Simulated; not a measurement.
## How the smearing shapes the phonons of ScAg (Pm-3m)

Aim: see how the phonons of ScAg (Pm-3m) along the first symmetry line respond to the electronic smearing.

Program: an electronic-structure code. Level of theory: DFT PBEsol, scalar-relativistic, plane waves, PAW; PAW set soft_1. Results are calculated unless marked as measured.

## Step 1: The starting structure

Symmetry: Pm-3m, No. 221, cubic system. Conventional cell: a = 3.412 Å, b = 3.412 Å, c = 3.412 Å, α = 90.00°, β = 90.00°, γ = 90.00°. Nearest to Sc lie 8 Ag at 2.95 Å. Nearest to Ag lie 8 Sc at 2.95 Å. Farther neighbours are not listed.

## Step 2: Relaxing cell and atoms

The structure is brought to rest under this functional.

input.yaml

```yaml
crystal:
  lattice:
    - [3.412, 0.0, 0.0]
    - [0.0, 3.412, 0.0]
    - [0.0, 0.0, 3.412]
  atoms:
    - { symbol: Sc, position: [0.5, 0.5, 0.5] }
    - { symbol: Ag, position: [0.0, 0.0, 0.0] }
kpoints:
  mp_grid: { grid: [8, 8, 8] }
hamiltonian:
  xc: pbesol
  pseudopotentials: { kind: paw, paw: { folder: soft_1 }, xc_functional: pbe }
scf:
  occupations: { method: gaussian, width: 0.1 }
output:
  forces: true
  stress: true
  eigenvalues: true
  write_density: true
  write_potential: true
  elf: true
  volumetric_format: npy
relax:
  adjacent_minimum: "off"
  f_tol: 0.005
  max_steps: 80
  cell: { stress_tol: 0.05 }
```

Started as:

```console
$ dft run input.yaml --threads 4 --pin off --max-ram 12288MiB --backend cpu --events-out ev --progress --plain --runs-dir out
```

Numbers of over 12 decimals in the logs are rounded to 6 here.

Output:

```text
[the first part of the log is left out]
  E_xc         = -243.832163
  E_vxc        = -306.883730  (∫ρ·V_xc dr)
  E_paw        = -4852.914404  (= ΣΔE_a)
  E_vpaw       = -669.771296  (= ΣTr[D̂ρ^β])
  E_aug_tail   = 0.000416  (compensation charges beyond the density's cutoff)
  E_ewald      = -3626.782315
  E_core_change = 0.451765  (= ΣΔE_core)
  E_smearing   = -0.008160  (= −TS)
  E_closure    = -0.000000  (closes the sum)
  Σ components = -9634.303225   (vs F -9634.303225, Δ=0.00e0)
--- Forces (eV/Å), atoms counted from 1 ---
  atom   1  Sc    -0.00000000    -0.00000000    -0.00000000
  atom   2  Ag     0.00000000    -0.00000000     0.00000000
  max |Σ_I F_I| component: 4.14e-30 eV/Å
--- Stress (GPa, compression-positive) ---
       -0.002230       0.000000       0.000000
        0.000000      -0.002230      -0.000000
        0.000000      -0.000000      -0.002230
  P = ⅓ Tr σ = -0.0022 GPa (-0.022 kbar)
--- Band table (eV; the first three rows and the last of 35) ---
  k-point 0: bands = ["-78.7301", "-42.1849", "-42.1849", "-42.1849", "-35.9302", "-14.5608", "-14.5608", "-14.5608", "6.8838", "8.0471", "8.0471", "9.1261", "9.1261", "9.1261", "14.4305", "14.4305", "16.6482", "16.6482", "16.6482"]
  k-point 1: bands = ["-78.7301", "-42.1868", "-42.1848", "-42.1848", "-35.9280", "-14.5853", "-14.5593", "-14.5593", "7.1257", "8.0947", "8.1548", "9.0918", "9.0918", "9.1444", "14.3602", "14.4115", "16.2847", "16.2847", "16.6108"]
  k-point 2: bands = ["-78.7299", "-42.1913", "-42.1844", "-42.1844", "-35.9228", "-14.6440", "-14.5554", "-14.5554", "7.7493", "8.2145", "8.5107", "9.0107", "9.0107", "9.1892", "14.0358", "14.1839", "15.6470", "15.6470", "16.5201"]
  k-point 34: bands = ["-78.7287", "-42.1949", "-42.1949", "-42.1949", "-35.8906", "-14.6870", "-14.6870", "-14.6870", "8.3871", "8.3871", "8.3871", "9.7087", "9.7087", "12.5720", "12.5720", "12.5720", "17.1867", "17.1867", "17.6541"]
--- Relaxed structure (4 steps of the walk, 4 accepted, 1 SCFs on fresh bases) ---
  F+E_penalty+E_count = -9634.30322499 eV   max|allowed force component| = 2.136e-30 eV/Å   (the final SCF, on the basis selected at the relaxed cell)
  cell:  # Å, volume = 38.6262 Å³
    - [3.380341, 0, 0]
    - [0, 3.380341, 0.0]
    - [0, 0.0, 3.380341]
  atoms:
    - { symbol: Sc, position: [0.5, 0.5, 0.5] }
    - { symbol: Ag, position: [0.0, 0, 0] }
```

Elapsed: 2.3 s, on 4 threads of Arm Neoverse V2, shared host; peak memory 0.35 GiB; 7.5 s of CPU time.

Step by step:

| step | energy less that of the first step (eV) | largest force component (eV/Å) | pressure (GPa) | volume (Å³) |
| --- | --- | --- | --- | --- |
| 1 | 0.0000 | 0.0000 | -2.43 | 39.72 |
| 2 | -0.0017 | 0.0000 | 2.47 | 37.66 |
| 3 | -0.0087 | 0.0000 | -0.12 | 38.67 |
| 4 | -0.0088 | 0.0000 | -0.01 | 38.63 |
| 5 | -0.0085 | 0.0000 | 0.00 | 38.63 |

The log counts 1 steps on a newly chosen plane-wave basis, not all of them marked here; energy and pressure can jump at such steps.

| conventional cell, symmetrised | before | after | change |
| --- | --- | --- | --- |
| a (Å) | 3.412 | 3.380 | -0.9 % |
| b (Å) | 3.412 | 3.380 | -0.9 % |
| c (Å) | 3.412 | 3.380 | -0.9 % |
| volume (Å³/atom) | 19.86 | 19.31 | -2.8 % |

The relaxed structure:

```
Sc Ag
1.0
     3.38034    0.00000    0.00000
     0.00000    3.38034    0.00000
     0.00000    0.00000    3.38034
Sc Ag
1 1
Direct
  0.50000 0.50000 0.50000
  0.00000 0.00000 0.00000
```

This step gave:

| Quantity | Value |
| --- | --- |
| pressure | -0.002230 GPa |
| volume per atom | 19.31 Å³/atom |
| metallic on mesh | yes |
| gap on the k-mesh | 0 eV |

ELF in the ac plane at fractional y = 0.500, with atoms of Sc within 0.2 Å of it. It is the smooth field of the valence electrons, not physical close to the nuclei.

Values, 14 rows by 14 columns, each cell a mean:
```
0.32 0.33 0.35 0.35 0.29 0.19 0.12 0.09 0.12 0.21 0.31 0.35 0.35 0.33
0.34 0.35 0.34 0.28 0.18 0.09 0.06 0.06 0.07 0.11 0.20 0.29 0.34 0.35
0.36 0.34 0.28 0.18 0.11 0.12 0.17 0.18 0.16 0.11 0.12 0.19 0.29 0.35
0.35 0.29 0.18 0.11 0.18 0.39 0.50 0.53 0.50 0.35 0.15 0.12 0.20 0.31
0.27 0.19 0.10 0.12 0.41 0.66 0.66 0.63 0.67 0.63 0.35 0.11 0.11 0.21
0.18 0.11 0.06 0.20 0.56 0.65 0.44 0.31 0.48 0.67 0.50 0.16 0.07 0.12
0.15 0.09 0.06 0.23 0.58 0.59 0.26 0.10 0.31 0.63 0.53 0.18 0.06 0.09
0.17 0.11 0.06 0.20 0.57 0.64 0.40 0.26 0.44 0.66 0.50 0.17 0.06 0.12
0.25 0.17 0.09 0.14 0.46 0.68 0.64 0.59 0.65 0.66 0.39 0.12 0.09 0.19
0.34 0.28 0.16 0.10 0.21 0.46 0.57 0.58 0.56 0.41 0.18 0.11 0.18 0.29
0.37 0.34 0.26 0.16 0.10 0.14 0.20 0.23 0.20 0.12 0.11 0.18 0.28 0.35
0.35 0.35 0.33 0.26 0.16 0.09 0.06 0.06 0.06 0.10 0.18 0.28 0.34 0.35
0.32 0.33 0.35 0.34 0.28 0.17 0.11 0.09 0.11 0.19 0.29 0.34 0.35 0.33
0.31 0.32 0.35 0.37 0.34 0.25 0.17 0.15 0.18 0.27 0.35 0.36 0.34 0.32
```
Columns run along a (3.4 Å), rows up along c (3.4 Å). Atoms in or near the plane, at fractional coordinates: Sc at (0.50, 0.50).

Valence density in the ac plane at fractional y = 0.500, with atoms of Sc within 0.2 Å of it. It is the smooth field of the valence electrons, not physical close to the nuclei.

Ten even steps from '_' (0.1 e/Å³) to '@' (8.5 e/Å³):
```
__________________________________
__________________________________
__________________________________
__________________________________
______________........____________
____________::--++++--::__________
__________..--**%%%%**--..________
__________..++%%@@@@%%++..________
__________..++%%@@@@%%++..________
__________..--**%%%%**--..________
____________::--++++--::__________
______________........____________
__________________________________
__________________________________
__________________________________
__________________________________
__________________________________
```
Columns run along a (3.4 Å), rows up along c (3.4 Å). Atoms in or near the plane, at fractional coordinates: Sc at (0.50, 0.50).

Electrostatic potential energy in the ac plane at fractional y = 0.500, with atoms of Sc within 0.2 Å of it. With pseudopotentials it is smooth inside the atoms' cores, unlike the true potential.

Ten even steps from '_' (-44 eV) to '@' (17 eV):
```
@@@@@@@@@@@@@@@@@@@@@@@@@@@@@@@@@@
@@@@@@@@@@@@@@@@@@@@@@@@@@@@@@@@@@
@@@@@@@@@@@@%%%%%%%%%%%%@@@@@@@@@@
@@@@@@@@@@%%####****####%%@@@@@@@@
@@@@@@@@%%##**++====++**##%%@@@@@@
@@@@@@%%##**==::....::==**##%%@@@@
@@@@@@%%##++::________::++##%%@@@@
@@@@@@%%**==..________..==**%%@@@@
@@@@@@%%**==..________..==**%%@@@@
@@@@@@%%##++::________::++##%%@@@@
@@@@@@%%##**==::....::==**##%%@@@@
@@@@@@@@%%##**++====++**##%%@@@@@@
@@@@@@@@@@%%####****####%%@@@@@@@@
@@@@@@@@@@@@%%%%%%%%%%%%@@@@@@@@@@
@@@@@@@@@@@@@@@@@@@@@@@@@@@@@@@@@@
@@@@@@@@@@@@@@@@@@@@@@@@@@@@@@@@@@
@@@@@@@@@@@@@@@@@@@@@@@@@@@@@@@@@@
```
Columns run along a (3.4 Å; values clipped at the 3rd and 97th percentile), rows up along c (3.4 Å). Atoms in or near the plane, at fractional coordinates: Sc at (0.50, 0.50).

The largest force is now zero by symmetry and the largest stress component 0.0022 GPa, small enough for phonons.

## Step 3: Wavevectors along a line: Fermi–Dirac smearing of 0.1 eV

Each wavevector is solved by itself, so no interpolation smooths a dip of the branch.

input.yaml

```yaml
crystal:
  lattice:
    - [3.3803412408, 0.0, 0.0]
    - [0.0, 3.3803412408, 0.0]
    - [0.0, 0.0, 3.3803412408]
  atoms:
    - { symbol: Sc, position: [0.5, 0.5, 0.5] }
    - { symbol: Ag, position: [0.0, 0.0, 0.0] }
kpoints:
  mp_grid: { grid: [16, 16, 16] }
hamiltonian:
  xc: pbesol
  pseudopotentials: { kind: paw, paw: { folder: soft_1 }, xc_functional: pbe }
scf:
  occupations: { method: fermi_dirac, width: 0.1 }
output:
  eigenvalues: true
phonons:
  method: dfpt
  qpoints:
    - [0, 0, 0]
    - [0.0, 0.0625, 0.0]
    - [0.0, 0.1875, 0.0]
    - [0.0, 0.3125, 0.0]
    - [0.0, 0.4375, 0.0]
```

Output:

```text
[...]
Crystal: 2 atoms, lattice volume = 38.626 Å³
Basis set: ecut = 420 eV, 739 PW (Γ), exchange–correlation on 48×48×48 points (8 copies of the dense FFT grid, shifted against one another)
Bands: 19, of which v1, the nominal top of the filled ones, is band 15 counted from 1 (14 counted from 0)
Symmetry: 48 space group operations
k-points: 165 of 4096
[...]
SCF iter   1: F=—  HF=-9637.469234 eV  |F-HF|=—  |Δ(HF+E_count)|=         —  Δρ=2.04e-1  dr2=2.35e1  ethr=3.10e-3  ⟨swp⟩=4.2  Hψ=11564  notcnv=0
[...]
SCF iter  10: F=-9634.316434 eV  HF=-9634.316434 eV  |F-HF|=0.00e0  |Δ(HF+E_count)|=  7.93e-10  Δρ=7.46e-8  dr2=4.18e-12  ethr=1.00e-12  ⟨swp⟩=4.1  Hψ=15154  notcnv=0
SCF 1 converged in 10 iterations: F = -9634.316434 eV  dr2 = 4.18e-12
[...]
NSCF: frozen V_eff on 165 k-points
[...]
DFPT response loops at q = (0, 0, 0) (fractional): preconditioner auto → Kerker (q_TF=auto, 2.616 Å⁻¹) (partly filled bands, converged f_vac=0.000); β = 1.00, the filter's whole step (`scf.mixing.beta` (0.50) is not read by the response loops under this deck's `scf.mixing.preconditioner`; to damp them name `kerker` or `kerker_dos`, under which they read `scf.mixing.beta`, and type it under 1.00, their step now; both keys bind the ground state too); Broyden in place of MSR1
[...]
SCF converged after 10 iterations
Free energy (F): -9634.316434 eV
[...]
Internal energy: -9634.259000 eV  (E = F + TS)
E sigma→0 (E₀):  -9634.287717 eV
Entropy (-TS):   -0.057434 eV (-28.717 meV/atom)
Fermi energy:    13.876917 eV
[...]
--- Band table (eV; the first three rows and the last of 165) ---
  k-point 0: bands = [... 11 lower, 9.1276, 9.1276, 9.1276, 14.4492, 14.4492, 16.6770, 16.6770, 16.6770]
  k-point 1: bands = [... 11 lower, 9.1186, 9.1186, 9.1323, 14.4310, 14.4488, 16.5722, 16.5722, 16.6673]
  k-point 2: bands = [... 11 lower, 9.0932, 9.0932, 9.1458, 14.3788, 14.4290, 16.3109, 16.3109, 16.6396]
  k-point 164: bands = [... 11 lower, 9.7102, 9.7102, 12.5825, 12.5825, 12.5825, 17.2166, 17.2166, 17.6494]
--- Phonons (Γ-DFPT): 2 representative perturbations + reference (Σ response iterations 6) ---
  ASR residual: 1.821e-3 → 0.000e0 eV/Å²; symmetrization residual: 4.735e-7 eV/Å²
  ASR residual per site (eV/Å²): 1.82e-3 4.78e-5
  Γ frequencies (cm⁻¹): 0.00 0.00 0.00 168.97 168.97 168.97
  non-analytic LO–TO correction: not included (Born effective charges unavailable; polar crystals: no LO–TO splitting at Γ)
--- Phonons (arbitrary-q DFPT): 5 explicit q-points ---
  q = [0, 0, 0] (of the zone-centre solve; hermiticity 2.84e-7, symmetrization 3.21e-11): -0.00 0.00 0.00 168.97 168.97 168.97
  q = [0, 0.0625, 0] (4 solved perturbations in 4032 linear systems a pass and spin channel, the states on 1296 of 4096 k-point pairs; hermiticity 8.36e-7, symmetrization 7.19e-11): 16.78 16.78 25.64 168.45 168.45 170.24
[...]
sum rule: each row above includes the acoustic sum rule's correction from the zone centre's row sums; it moved no ω² by more than (3.32 cm⁻¹)²
```

Wall time 3.9 min (4 threads); peak memory 2.4 GiB; 15 min of CPU time.

Each wavevector solved by linear response. The frequency by |q| along the line:

| \|q\| along the line (Å⁻¹) | mode 1 (cm⁻¹) | mode 2 (cm⁻¹) | mode 3 (cm⁻¹) | mode 4 = mode 5 (cm⁻¹) | mode 6 (cm⁻¹) |
| --- | --- | --- | --- | --- | --- |
| 0.000 | 0 | 0 | 0 | 169 | 169 |
| 0.116 | 16.8 | 16.8 | 25.6 | 168 | 170 |
| 0.348 | 49.0 | 49.0 | 67.6 | 165 | 182 |
| 0.581 | 74.8 | 74.8 | 85.8 | 158 | 204 |
| 0.813 | 86.9 | 90.5 | 90.5 | 151 | 222 |

## Step 4: Wavevectors along a line: Fermi–Dirac smearing of 0.25 eV

Each wavevector is solved by itself, so no interpolation smooths a dip of the branch.

Changes to input.yaml since step 3:

```diff
@@ -14,3 +14,3 @@
 scf:
-  occupations: { method: fermi_dirac, width: 0.1 }
+  occupations: { method: fermi_dirac, width: 0.25 }
 output:
```

Wider smearing eases the sum over k-points of a metal but moves the result away from its zero-temperature value.

Output:

```text
band count auto-derived: 20 (N_el = 30.0; filled up to band 15; 19 by the electrons, moments and atoms)
[...]
Crystal: 2 atoms, lattice volume = 38.626 Å³
Basis set: ecut = 420 eV, 739 PW (Γ), exchange–correlation on 48×48×48 points (8 copies of the dense FFT grid, shifted against one another)
Bands: 20, of which v1, the nominal top of the filled ones, is band 15 counted from 1 (14 counted from 0)
Symmetry: 48 space group operations
k-points: 165 of 4096
[...]
SCF iter   1: F=—  HF=-9637.725181 eV  |F-HF|=—  |Δ(HF+E_count)|=         —  Δρ=2.09e-1  dr2=2.51e1  ethr=3.10e-3  ⟨swp⟩=4.8  Hψ=27034  notcnv=0
automatic band count: the SCF goes on with 25 bands, as 20 were too few: they end inside the smearing window of the response
[...]
SCF iter   2: F=—  HF=-9636.280003 eV  |F-HF|=—  |Δ(HF+E_count)|=    1.45e0  Δρ=1.41e-1  dr2=1.23e1  ethr=3.10e-3  ⟨swp⟩=2.1  Hψ=7749  notcnv=0  defer=59
[...]
SCF iter  10: F=-9634.475570 eV  HF=-9634.475570 eV  |F-HF|=5.46e-12  |Δ(HF+E_count)|=  3.27e-10  Δρ=8.40e-8  dr2=4.39e-12  ethr=1.00e-12  ⟨swp⟩=6.0  Hψ=17404  notcnv=0
SCF 1 converged in 10 iterations: F = -9634.475570 eV  dr2 = 4.39e-12
[...]
SCF converged after 10 iterations
Free energy (F): -9634.475570 eV
[...]
Internal energy: -9634.099606 eV  (E = F + TS)
E sigma→0 (E₀):  -9634.287588 eV
Entropy (-TS):   -0.375964 eV (-187.982 meV/atom)
Fermi energy:    13.838992 eV
[...]
--- Band table (eV; the first three rows and the last of 165) ---
  k-point 0: bands = [... 11 lower, 9.1029, 9.1029, 9.1029, 14.5071, 14.5071, 16.7693, 16.7693, 16.7693, ... 6 higher]
  k-point 1: bands = [... 11 lower, 9.0939, 9.0939, 9.1076, 14.4891, 14.5058, 16.6617, 16.6617, 16.7596, ... 6 higher]
  k-point 2: bands = [... 11 lower, 9.0684, 9.0684, 9.1209, 14.4373, 14.4826, 16.3950, 16.3950, 16.7321, ... 6 higher]
  k-point 164: bands = [... 11 lower, 9.6817, 9.6817, 12.6158, 12.6158, 12.6158, 17.3149, 17.3149, 17.6257, ... 6 higher]
[...]
ASR residual: 6.579e-3 → 0.000e0 eV/Å²; symmetrization residual: 1.073e-6 eV/Å²
  ASR residual per site (eV/Å²): 6.58e-3 3.43e-4
  Γ frequencies (cm⁻¹): 0.00 0.00 0.00 171.02 171.02 171.02
[...]
--- Phonons (arbitrary-q DFPT): 5 explicit q-points ---
[...]
```

Elapsed: 4.4 min, on 4 threads; peak memory 2.7 GiB; 17 min of CPU time.

Each wavevector solved by linear response. The frequency by |q| along the line:

| \|q\| along the line (Å⁻¹) | mode 1 (cm⁻¹) | mode 2 (cm⁻¹) | mode 3 (cm⁻¹) | mode 4 = mode 5 (cm⁻¹) | mode 6 (cm⁻¹) |
| --- | --- | --- | --- | --- | --- |
| 0.000 | 0 | 0 | 0 | 171 | 171 |
| 0.116 | 16.8 | 16.8 | 25.1 | 170 | 172 |
| 0.348 | 49.0 | 49.0 | 66.2 | 167 | 182 |
| 0.581 | 75.5 | 75.5 | 84.2 | 160 | 202 |
| 0.813 | 86.7 | 91.8 | 91.8 | 154 | 220 |

Against step 3 (now smearing width 0.25 eV), the free energy moves by -79.6 meV an atom.

(Part 1 of 2 ends here.)

[Logs are printed without paths, hosts, clocks, repeated set-up lines and the standing remarks that a program may print on its own settings, such as how far it seeks lower states.]

[Hosts, paths, dates, database ids (printed as entryN), source tags and the programs' standing remarks are cut or masked in the printed files.]
